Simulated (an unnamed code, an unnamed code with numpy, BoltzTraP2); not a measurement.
# KCl: |S| of electrons against n = N_ionised, fitted and tested on a withheld row

System: KCl, 1 K and 1 Cl in the cell, space group Pm-3m. Cell as run: a = 3.636, b = 3.636, c = 3.636 Å, angles 90.0, 90.0, 90.0°, 2 atoms. From the study “KCl: polar coupling, polarons and model mobilities”.

Method: DFT LDA, scalar-relativistic, plane waves, PAW (unnamed code). Settings shared by all rows: cutoff 420 eV. The relaxation-time mobilities include in-scattering, computed again from the inputs after a first pass without it. The continuum model cannot tell whether a carrier traps itself on a few atoms, as holes do in many halides and oxides. Two models stand side by side: the polaron model dresses the carrier and counts polar modes alone, while the relaxation-time model keeps the bare mass and adds acoustic and impurity scattering, so their mobilities need not agree. Hellwarth's formula also reads low where kT is well under the phonon energy, by about 3kT/2ħω. These are closed-form models on parabolic, isotropic bands, good for trends.

Parabolic valleys; elastic rates added, polar scattering with in-scattering (Rode's ladder).

The table, with one value held back:

```tsv
n = N_ionised (cm⁻³)	|S| of electrons (μV/K)
1.000e15	946
1.000e16	?
1.000e17	554
1.000e18	366
1.000e19	189
1.000e20	60
```

What |S| of electrons should the row at n = N_ionised = 1.000e16 cm⁻³ hold? Fit a suitable law to the other rows.

**Law.** For a non-degenerate semiconductor the Seebeck coefficient moves by (k/e) ln 10 = 198 μV/K for each decade of carriers, a straight line in log10 n. Only rows with |S| over 200 μV/K (a picked bound, near the onset of degeneracy) and past any maximum of |S| are used. In symbols, S = c0 + c1 log10 n, with |S| of electrons in μV/K.

**Fit.** Least squares on 3 rows: the means are 16.6667 for log10 n and 622 for the value; the sums about the means are Sxx = 4.66667 and Sxy = -904. So c1 = Sxy/Sxx = -193.71 and c0 = 622 − c1 × 16.6667 = 3850.57.

```tsv
n = N_ionised (cm⁻³)	log10 n	computed	fit	computed − fit
1.000e15	15	946	944.9	1.1
1.000e17	17	554	557.5	-3.5
1.000e18	18	366	363.8	2.2
```

The slope is -194 μV/K a decade, 98 % of the non-degenerate 198.

**Prediction.** At n = N_ionised = 1.000e16 cm⁻³, log10 n = 16, so the law predicts 751.2 μV/K. The computed value is 748 μV/K, 3.2 below the prediction (0.4 % of it). The row lies between fitted rows, so this is an interpolation.

Measured cost of this study's runs, whether or not they are used above (LDA, KCl, 2 atoms), all on 2 threads of Arm Neoverse V1, shared host:

| program | run | k-mesh | cutoff | dense mesh | runs | wall time |
| --- | --- | --- | --- | --- | --- | --- |
| unnamed code | SCF | 6×6×6 | 420 eV | – | 3 | 0.52 to 1.2 s each |
| unnamed code | cell relaxation | 6×6×6 | 420 eV | – | 3 | 1.1 to 3.5 s each |
| unnamed code | SCF, dense-mesh levels and bands, from a saved state | 6×6×6 | 420 eV | 18×18×18 | 1 | 3.2 s |
| unnamed code | SCF and states at listed k-points, from a saved state | 6×6×6 | 420 eV | – | 1 | 3.1 s |
| BoltzTraP2 | BoltzTraP2 interpolation and integration | – | – | 18×18×18 | 1 | 6.3 s |
| unnamed code | SCF and states at listed k-points | 6×6×6 | 420 eV | – | 6 | 0.76 to 1.2 s each |
| unnamed code | DFPT phonons | 6×6×6 | 420 eV | – | 1 | 8.2 s |

[Launcher and loader lines and one remark on files are left out of these logs.]

[Logs are printed without paths, hosts, clocks, repeated set-up lines and the standing remarks that a program may print on its own settings, such as how far it seeks lower states.]

[Hosts, paths, dates, database ids (printed as entryN), source tags and the programs' standing remarks are cut or masked in the printed files.]
